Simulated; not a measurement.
# Magnetic state of FeSi from several starts

Wanted: the moments of FeSi and the energy of each order that was tried.

Program: an electronic-structure code. Level of theory: LDA; plane-wave spin-polarised DFT, collinear, default PAW files, self-consistent single point. Results are calculated unless marked as measured.

The database entry behind the starting cell differs from later determinations by our own check (an axis about 1.4 % long against later determinations), so it need not match the best structure at ambient conditions.

## 1. Starting point

Symmetry: P2_13, No. 198, cubic system. Conventional cell: a = 4.551 Å, b = 4.551 Å, c = 4.551 Å, α = 90.00°, β = 90.00°, γ = 90.00°. Fe has 7 Si at 2.32 to 2.55 Å nearest. Si has 7 Fe at 2.32 to 2.55 Å nearest. Farther neighbours are not listed.

## 2. Order 1, typed as ferro ++++

A self-consistent run from these starting moments shows which magnetic state they lead to.

All moments start parallel, the simplest order.

Input file input.yaml:

```yaml
crystal:
  lattice:
    - [4.5507, 0.0, 0.0]
    - [0.0, 4.5507, 0.0]
    - [0.0, 0.0, 4.5507]
  atoms:
    - { symbol: Fe, position: [0.13652, 0.13652, 0.13652], spin: 2.8 }
    - { symbol: Fe, position: [0.36348, 0.86348, 0.63652], spin: 2.8 }
    - { symbol: Fe, position: [0.63652, 0.36348, 0.86348], spin: 2.8 }
    - { symbol: Fe, position: [0.86348, 0.63652, 0.36348], spin: 2.8 }
    - { symbol: Si, position: [0.8424, 0.8424, 0.8424] }
    - { symbol: Si, position: [0.6576, 0.1576, 0.3424] }
    - { symbol: Si, position: [0.3424, 0.6576, 0.1576] }
    - { symbol: Si, position: [0.1576, 0.3424, 0.6576] }
magnetization:
  spin_polarized: true
kpoints:
  mp_grid: { grid: [8, 8, 8] }
hamiltonian:
  xc: lda
scf:
  occupations: { method: fermi_dirac, width: 0.05 }
  lower_state_search: "off"
checkpoint:
  write: ground.run
  compress: false
  write_wavefunctions: false
  write_every: 100000
```

The run is started by

```console
dft run input.yaml --threads 4 --pin off --max-ram 8192MiB --backend cpu --events-out ev --progress --plain --runs-dir out
```

Numbers of over 12 decimals in the logs are rounded to 6 here.

What it wrote:

```text
Engine: dft, aarch64-unknown-linux-gnu
Pseudopotentials: kind: paw
Pseudopotential: Fe, paw, valence charge 16, recommended cutoff 420 eV (normal), Fe.paw
Pseudopotential: Si, paw, valence charge 4, recommended cutoff 420 eV (normal), Si.paw
Functional definition: SPW92
  exchange = slater_x
  correlation = pw_c
Crystal: 8 atoms, lattice volume = 94.240 Å³
Basis set: ecut = 420 eV, 1839 PW (Γ)
Bands: 55, of which v1, the nominal top of the filled ones, is band 40 counted from 1 (39 counted from 0)
Symmetry: 12 space group operations
Space group: P213 (ITA 198), of the structure as read, at distance tolerance 4.6e-5 Å
Magnetic group: BNS 198.9 (UNI 1511), of the structure as read, at distance tolerance 4.6e-5 Å
k-points: 45 of 512 (time reversal used)
Non-local potential: Fe, projectors of the file, l = 0: 3, l = 1: 2, l = 2: 3, l = 3: 1
Non-local potential: Si, projectors of the file, l = 0: 2, l = 1: 2, l = 2: 2
PAW form: soft (Blöchl's): semilocal exchange-correlation on the pseudo side does not see the compensation charge
PAW frozen core: Fe, regenerated for the run's functional, and the local potential with it (the file was generated under x = pbe(κ = 0.804, μ = 0.219515), c = pbe(β = 0.066725))
PAW frozen core: Si, regenerated for the run's functional, and the local potential with it (the file was generated under x = pbe(κ = 0.804, μ = 0.219515), c = pbe(β = 0.066725))
PAW one-centre angular grid: Fe, 590 points (default); XC on 64 Gauss nodes
PAW one-centre angular grid: Si, 110 points (default); XC on 64 Gauss nodes
Initial density: superposition of atomic densities (chi_scale 0.1, normalization cell)
Starting moments: Σ|m| = 11.2 μB on 4 of 8 sites
Initial wavefunctions: pseudopotential atomic-orbital guess
Functional: x = slater, c = lda
SCF iter   1: F=—  HF=-20118.670609 eV  |F-HF|=—  |Δ(HF+E_count)|=         —  Δρ=9.60e-2 (↑8.42e-2 ↓9.60e-2)  dr2=3.91e0  dr2_m=6.54e0  M=5.319 μB ∫|m|=6.799 μB  β_m=0.30  ethr=3.10e-3  ⟨swp⟩=7.1  Hψ=19448  notcnv=0  defer=3
preconditioner: auto → Kerker (q_TF=auto, 2.655 Å⁻¹)  [metal: Δε(μ)=0.011 eV  Ē_g=7.614 eV  σ=0.050 eV  W_gap=0.05  n_scr=26 (ndim 8)  ℏωp=26.5 eV  f_vac=0.000  D(μ)=6.86/eV (n_scr^D=80)]
spin=Collinear: Kerker preconditioning applied to the charge; magnetization (m = ρ↑ − ρ↓) channel mixes plain (no charge-response kernel on spin).
SCF iter   2: F=—  HF=-20118.726221 eV  |F-HF|=—  |Δ(HF+E_count)|=   5.56e-2  Δρ=8.24e-2 (↑8.24e-2 ↓6.31e-2)  dr2=1.72e0  dr2_m=4.24e0  M=4.948 μB ∫|m|=6.439 μB  β_m=0.30  ethr=3.10e-3  ⟨swp⟩=2.0  Hψ=6516  notcnv=0  defer=450
SCF iter   3: F=—  HF=-20118.672762 eV  |F-HF|=—  |Δ(HF+E_count)|=   5.35e-2  Δρ=5.85e-2 (↑5.85e-2 ↓5.50e-2)  dr2=7.81e-1  dr2_m=2.66e0  M=4.686 μB ∫|m|=6.127 μB  β_m=0.30  ethr=2.16e-3  ⟨swp⟩=2.4  Hψ=6177  notcnv=0  defer=450
SCF iter   4: F=—  HF=-20118.636146 eV  |F-HF|=—  |Δ(HF+E_count)|=   3.66e-2  Δρ=4.26e-2 (↑4.26e-2 ↓4.26e-2)  dr2=1.83e-2  dr2_m=1.56e0  M=4.536 μB ∫|m|=5.923 μB  β_m=0.30  ethr=9.76e-4  ⟨swp⟩=2.2  Hψ=7595  notcnv=0  defer=450
SCF iter   5: F=—  HF=-20118.767344 eV  |F-HF|=—  |Δ(HF+E_count)|=   1.31e-1  Δρ=3.68e-2 (↑3.49e-2 ↓3.68e-2)  dr2=9.57e-3  dr2_m=1.11e0  M=4.315 μB ∫|m|=5.629 μB  β_m=0.30  ethr=2.29e-5  ⟨swp⟩=2.6  Hψ=9245  notcnv=0  defer=446
SCF iter   6: F=—  HF=-20118.859158 eV  |F-HF|=—  |Δ(HF+E_count)|=   9.18e-2  Δρ=2.91e-2 (↑2.86e-2 ↓2.91e-2)  dr2=6.02e-4  dr2_m=7.18e-1  M=4.208 μB ∫|m|=5.436 μB  β_m=0.30  ethr=1.20e-5  ⟨swp⟩=2.0  Hψ=7257  notcnv=0  defer=442
SCF iter   7: F=—  HF=-20118.919106 eV  |F-HF|=—  |Δ(HF+E_count)|=   5.99e-2  Δρ=2.34e-2 (↑2.29e-2 ↓2.34e-2)  dr2=8.62e-4  dr2_m=4.64e-1  M=4.133 μB ∫|m|=5.277 μB  β_m=0.30  ethr=7.52e-7  ⟨swp⟩=2.0  Hψ=8536  notcnv=0  defer=442
SCF iter   8: F=—  HF=-20118.956528 eV  |F-HF|=—  |Δ(HF+E_count)|=   3.74e-2  Δρ=1.88e-2 (↑1.87e-2 ↓1.88e-2)  dr2=2.36e-4  dr2_m=3.04e-1  M=4.069 μB ∫|m|=5.143 μB  β_m=0.30  ethr=7.52e-7  ⟨swp⟩=2.0  Hψ=8198  notcnv=0  defer=442
SCF iter   9: F=—  HF=-20118.980743 eV  |F-HF|=—  |Δ(HF+E_count)|=   2.42e-2  Δρ=1.54e-2 (↑1.53e-2 ↓1.54e-2)  dr2=2.32e-4  dr2_m=2.04e-1  M=4.008 μB ∫|m|=5.024 μB  β_m=0.30  ethr=2.95e-7  ⟨swp⟩=2.1  Hψ=8242  notcnv=0  defer=442
Mixer restart at iter 9: flushing history
spin-set hold released at iteration 9 (site moments contracting): the magnetisation degrees of freedom join the quasi-Newton model from the next iteration; the mixer history was flushed
[...]
SCF iter  31: F=—  HF=-20119.091760 eV  |F-HF|=—  |Δ(HF+E_count)|=   8.22e-4  Δρ=6.13e-4 (↑6.13e-4 ↓5.92e-4)  dr2=1.72e-4  dr2_m=2.03e-4  M=-0.139 μB ∫|m|=0.184 μB  β_m=0.49  ethr=1.12e-7  ⟨swp⟩=2.0  Hψ=8358  notcnv=0  defer=450
SCF iter  32: F=—  HF=-20119.091959 eV  |F-HF|=—  |Δ(HF+E_count)|=   1.99e-4  Δρ=3.20e-4 (↑3.20e-4 ↓2.71e-4)  dr2=1.71e-5  dr2_m=6.15e-5  M=0.065 μB ∫|m|=0.086 μB  β_m=0.79  ethr=1.12e-7  ⟨swp⟩=3.0  Hψ=9260  notcnv=0  defer=450
SCF iter  33: F=—  HF=-20119.092022 eV  |F-HF|=—  |Δ(HF+E_count)|=   6.28e-5  Δρ=1.59e-4 (↑7.65e-5 ↓1.59e-4)  dr2=3.64e-5  dr2_m=3.72e-6  M=0.015 μB ∫|m|=0.020 μB  β_m=0.73  ethr=2.14e-8  ⟨swp⟩=2.3  Hψ=8868  notcnv=0  defer=450
SCF iter  34: F=—  HF=-20119.092014 eV  |F-HF|=—  |Δ(HF+E_count)|=   7.20e-6  Δρ=1.61e-4 (↑1.61e-4 ↓8.95e-5)  dr2=1.15e-5  dr2_m=8.25e-6  M=0.026 μB ∫|m|=0.034 μB  β_m=0.64  ethr=2.14e-8  ⟨swp⟩=2.0  Hψ=6870  notcnv=0  defer=450
SCF iter  35: F=—  HF=-20119.092021 eV  |F-HF|=—  |Δ(HF+E_count)|=   6.46e-6  Δρ=2.61e-5 (↑2.61e-5 ↓1.27e-5)  dr2=2.99e-7  dr2_m=2.14e-7  M=0.004 μB ∫|m|=0.005 μB  β_m=0.77  ethr=1.43e-8  ⟨swp⟩=2.0  Hψ=7129  notcnv=0  defer=450
iter 36 did not close the SCF: its close was put off for a magnetic moment that had not settled (scf_convergence_deferred on its scf_iter line)
SCF iter  36: F=-20119.092021 eV  HF=-20119.092021 eV  |F-HF|=1.41e-8  |Δ(HF+E_count)|=   1.50e-7  Δρ=8.66e-6 (↑8.66e-6 ↓7.92e-6)  dr2=2.50e-8  dr2_m=3.97e-8  M=0.002 μB ∫|m|=0.002 μB  β_m=0.85  ethr=1.25e-10  ⟨swp⟩=1.0  Hψ=13323  notcnv=0
iter 37 did not close the SCF: its close was put off for a magnetic moment that had not settled (scf_convergence_deferred on its scf_iter line)
SCF iter  37: F=-20119.092021 eV  HF=-20119.092021 eV  |F-HF|=5.89e-10  |Δ(HF+E_count)|=   3.69e-8  Δρ=1.42e-6 (↑1.29e-6 ↓1.42e-6)  dr2=9.35e-10  dr2_m=9.47e-10  M=0.000 μB ∫|m|=0.000 μB  β_m=0.93  ethr=3.12e-11  ⟨swp⟩=1.0  Hψ=13326  notcnv=0
SCF iter  38: F=-20119.092021 eV  HF=-20119.092021 eV  |F-HF|=1.78e-10  |Δ(HF+E_count)|=  6.84e-10  Δρ=2.98e-7 (↑2.98e-7 ↓2.17e-7)  dr2=1.98e-10  dr2_m=3.97e-12  M=0.000 μB ∫|m|=0.000 μB  ethr=1.17e-12  ⟨swp⟩=1.0  Hψ=13327  notcnv=0
WARN: the starting moments were not kept: the SCF closed with an absolute magnetisation of 1.3e-5 μB, where they sum to 11.2 μB in size (4 sites). That is at most 0.1 of that sum. Measured as dr2_m measures the in/out step, that magnetisation stands 5.8e-11 eV from none, at or under the dr2_threshold of 1.0e-7 eV: it is no larger than a step whose dr2_m would equal this threshold. The system may hold no moment; this  [...]
SCF 1 converged in 38 iterations: F = -20119.092021 eV  dr2 = 1.98e-10
  greatest PAW one-centre occupation: 1.001 electrons in one spin orbital (limit 2), on the Fe atom at site 1 (counted from 0), in its partial waves of l = 1
SCF converged after 38 iterations
Magnetization: 0.0000 μB (40.0000 up, 40.0000 down)
Absolute magnetization: 0.0000 μB (∫|ρ↑−ρ↓|, with the PAW one-centre terms)
Spin contamination: 0.0000 ħ² per cell (⟨S²⟩ above its minimum at these occupations)
Per-site moments (μB) at R_I (Å): [(2.8055628197552715e-6, 0.956285), (2.8055628198839193e-6, 0.956285), (2.8055628198484324e-6, 0.956285), (2.8055628195194622e-6, 0.956285), (-2.5369225122187875e-7, 0.956285), (-2.5369225098387175e-7, 0.956285), (-2.5369225102596834e-7, 0.956285), (-2.536922509398399e-7, 0.956285)]
Free energy (F): -20119.092021 eV
Harris-Foulkes:  -20119.092021 eV  (|F-HF|=1.78e-10)
Internal energy: -20119.033944 eV  (E = F + TS)
E sigma→0 (E₀):  -20119.062983 eV
Entropy (-TS):   -0.058077 eV (-7.260 meV/atom)
Fermi energy:    15.122634 eV
--- Per-component energies (eV) ---
  E_band       = -900.439598
  E_kinetic    = 1596.750011
  E_local      = -10831.853831  (includes V_loc(G=0)·N_el)
  E_nonlocal   = 976.215736
  E_hartree    = 4681.821008
  E_xc         = -699.032872
  E_vxc        = -809.855082  (∫ρ·V_xc dr)
  E_paw        = -7159.558478  (= ΣΔE_a)
  E_vpaw       = -1195.343618  (= ΣTr[D̂ρ^β])
  E_aug_tail   = 0.003295  (compensation charges beyond the density's cutoff)
  E_ewald      = -8685.322279
  E_core_change = 1.943466  (= ΣΔE_core)
  E_smearing   = -0.058077  (= −TS)
  E_closure    = 0.000000  (closes the sum)
  Σ components = -20119.092021   (vs F -20119.092021, Δ=0.00e0)
```

Elapsed: 46 s, on 4 threads of Arm Neoverse V1, shared host; peak memory 0.58 GiB; 3 min of CPU time.

Reading the cycles: dr2 is the Hartree energy of the density residual (eV), the measure of convergence; HF is the Harris–Foulkes estimate of the energy, which meets the free energy F at convergence.

The site moment vanishes on all atoms.

The run ends non-magnetic by the rule used here (no moment over 0.15 μB; the largest is 0.000).

## 3. Start 2: antiferro ++−−

Now an order with opposed moments, at the same cutoff and smearing.

input.yaml, the sections that differ from step 2:

```yaml
crystal:
  lattice:
    - [4.5507, 0.0, 0.0]
    - [0.0, 4.5507, 0.0]
    - [0.0, 0.0, 4.5507]
  atoms:
    - { symbol: Fe, position: [0.13652, 0.13652, 0.13652], spin: 2.8 }
    - { symbol: Fe, position: [0.36348, 0.86348, 0.63652], spin: 2.8 }
    - { symbol: Fe, position: [0.63652, 0.36348, 0.86348], spin: -2.8 }
    - { symbol: Fe, position: [0.86348, 0.63652, 0.36348], spin: -2.8 }
    - { symbol: Si, position: [0.8424, 0.8424, 0.8424] }
    - { symbol: Si, position: [0.6576, 0.1576, 0.3424] }
    - { symbol: Si, position: [0.3424, 0.6576, 0.1576] }
    - { symbol: Si, position: [0.1576, 0.3424, 0.6576] }
output:
  write_density: true
  write_potential: true
  elf: true
  volumetric_format: npy
# magnetization, kpoints, hamiltonian, scf, checkpoint: as in step 2
```

What it wrote:

```text
[...]
Crystal: 8 atoms, lattice volume = 94.240 Å³
Basis set: ecut = 420 eV, 1839 PW (Γ)
Bands: 55, of which v1, the nominal top of the filled ones, is band 40 counted from 1 (39 counted from 0)
Symmetry: 2 space group operations
[...]
k-points: 170 of 512 (time reversal used)
[...]
Starting moments: Σ|m| = 11.2 μB on 4 of 8 sites
Starting magnetic order: altermagnet, d-wave, planar spin-momentum locking; spin-degenerate planes through Γ normal to [0 1 0], [1 0 0] of the run's lattice
[...]
SCF iter   1: F=—  HF=-20118.516646 eV  |F-HF|=—  |Δ(HF+E_count)|=         —  Δρ=8.77e-2 (↑8.77e-2 ↓8.77e-2)  dr2=3.74e0  dr2_m=6.07e0  M=-0.000 μB ∫|m|=6.724 μB  β_m=0.30  ethr=3.10e-3  ⟨swp⟩=5.8  Hψ=71585  notcnv=0  defer=157
[...]
SCF iter  30: F=-20119.092021 eV  HF=-20119.092021 eV  |F-HF|=3.49e-10  |Δ(HF+E_count)|=  4.51e-10  Δρ=3.67e-7 (↑3.67e-7 ↓3.58e-7)  dr2=3.24e-10  dr2_m=1.48e-11  M=-0.000 μB ∫|m|=0.000 μB  ethr=1.00e-12  ⟨swp⟩=1.0  Hψ=46365  notcnv=0
[...]
SCF 1 converged in 30 iterations: F = -20119.092021 eV  dr2 = 3.24e-10
[...]
SCF converged after 30 iterations
Magnetization: -0.0000 μB (40.0000 up, 40.0000 down)
Absolute magnetization: 0.0000 μB (∫|ρ↑−ρ↓|, with the PAW one-centre terms)
[...]
Per-site moments (μB) at R_I (Å): [(-6.6422541059038974e-6, 0.956285), (-6.642254106259609e-6, 0.956285), (-6.984885550966513e-6, 0.956285), (-6.984885551088973e-6, 0.956285), (4.5766230796580305e-7, 0.956285), (4.576623079531044e-7, 0.956285), (4.945900936380038e-7, 0.956285), (4.94590093836544e-7, 0.956285)]
Free energy (F): -20119.092021 eV
[...]
Internal energy: -20119.033944 eV  (E = F + TS)
E sigma→0 (E₀):  -20119.062983 eV
Entropy (-TS):   -0.058077 eV (-7.260 meV/atom)
Fermi energy:    15.122632 eV
[...]
--- Band table (eV; the first three rows and the last of 340) ---
  k-point 0 ↑: bands = [... 36 lower, 14.8258, 14.8258, 15.0425, 15.0425, 15.6282, 15.6282, 15.6282, 17.7677, ... 11 higher]
  k-point 1 ↑: bands = [... 36 lower, 14.7236, 14.9806, 15.0094, 15.0399, 15.4464, 15.5835, 15.9006, 17.3753, ... 11 higher]
  k-point 2 ↑: bands = [... 36 lower, 14.6751, 14.9259, 15.0356, 15.0437, 15.3352, 15.4611, 16.3232, 17.1014, ... 11 higher]
  k-point 169 ↓: bands = [... 36 lower, 14.4762, 14.4762, 14.4762, 14.4762, 15.4635, 15.4635, 15.4635, 15.4635, ... 11 higher]
```

Wall time 2.5 min (4 threads); peak memory 1.3 GiB.

The site moment vanishes on all atoms.

The run ends non-magnetic by the rule used here (no moment over 0.15 μB; the largest is 0.000).

Valence density in the ac plane at fractional y = 0.137, with atoms of Fe and Si within 0.2 Å of it. It is the smooth field of the valence electrons, not physical close to the nuclei.

Values in e/Å³, 14 rows by 14 columns, each cell a mean:
```
 0  1  1  0  0  0  0  0  0  0  0  0  0  0
 0  0  0  0  0  0  0  0  0  0  0  0  0  0
 0  0  0  0  0  0  0  0  0  0  0  0  0  0
 0  0  0  0  0  0  0  0  0  0  0  0  0  0
 0  0  0  0  0  0  0  0  0  0  0  0  0  0
 0  0  0  0  0  0  0  0  0  0  0  0  0  0
 0  0  0  0  0  0  0  0  0  0  0  0  0  0
 0  0  0  0  0  0  0  0  0  0  0  0  0  0
 0  0  0  0  0  0  0  0  0  0  0  0  0  0
 1  2  2  1  0  0  0  0  0  0  0  0  0  0
 3  8 11  4  1  0  0  0  0  0  0  0  0  1
 6 21 28 11  2  0  0  0  0  0  0  0  0  1
 5 16 21  8  2  0  0  0  0  0  0  0  0  1
 2  5  6  3  1  0  0  0  0  0  0  0  0  0
```
Columns run along a (4.6 Å), rows up along c (4.6 Å). Atoms in or near the plane, at fractional coordinates: Fe at (0.14, 0.14), Si at (0.66, 0.34).

ELF in the ac plane at fractional y = 0.137, with atoms of Fe and Si within 0.2 Å of it. It is the smooth field of the valence electrons, not physical close to the nuclei.

Ten even steps from '_' (0.18) to '@' (0.84), each cell a mean:
```
__________....______..--==::
--::::::::::..______..--====
==++++++==::..______..----==
==++****++--::::......::::::
--++####++::::------::..__..
::++####++::--==****==::____
::++****==--==**##**==--::..
::--========****==::..--==::
..____..::==**++..::..==**==
__....____--##++......**##--
::++**--__..**##==::==##++..
==%%@@**..__==**##******--__
--##%%++..__::==++++++==..__
__--==::____....::::::--::__
```
Columns run along a (4.6 Å), rows up along c (4.6 Å). Atoms in or near the plane, at fractional coordinates: Fe at (0.14, 0.14), Si at (0.66, 0.34).

## 4. What came out

```json
{"lowest state found": "non-magnetic", "starts that kept a moment": "0 of 2"}
```

**Reading.** None of the 2 starts keeps a moment, so these runs find no magnetism at this level; orders in larger cells may still exist. The runs' energies spread over under 0.001 meV an atom.

Caveats: Only 1 distinct collinear end states were compared; further patterns, canted and longer-period orders are not in the ranking. The cell is a database entry; whether it is the phase that this substance takes at low temperature was not checked, so the results belong to this structure alone. The program's own search for lower states was off in the run that this rests on.

[Logs and program files are shortened in this print: banners, set-up blocks, solver, clock and traceback lines can be left out without a mark of their own.]

[Logs are printed without paths, hosts, clocks, repeated set-up lines and the standing remarks that a program may print on its own settings, such as how far it seeks lower states.]

[Hosts, paths, dates, database ids (printed as entryN), source tags and the programs' standing remarks are cut or masked in the printed files.]

[Where a cell is said to come from a database of computed structures, the database is the Materials Project.]
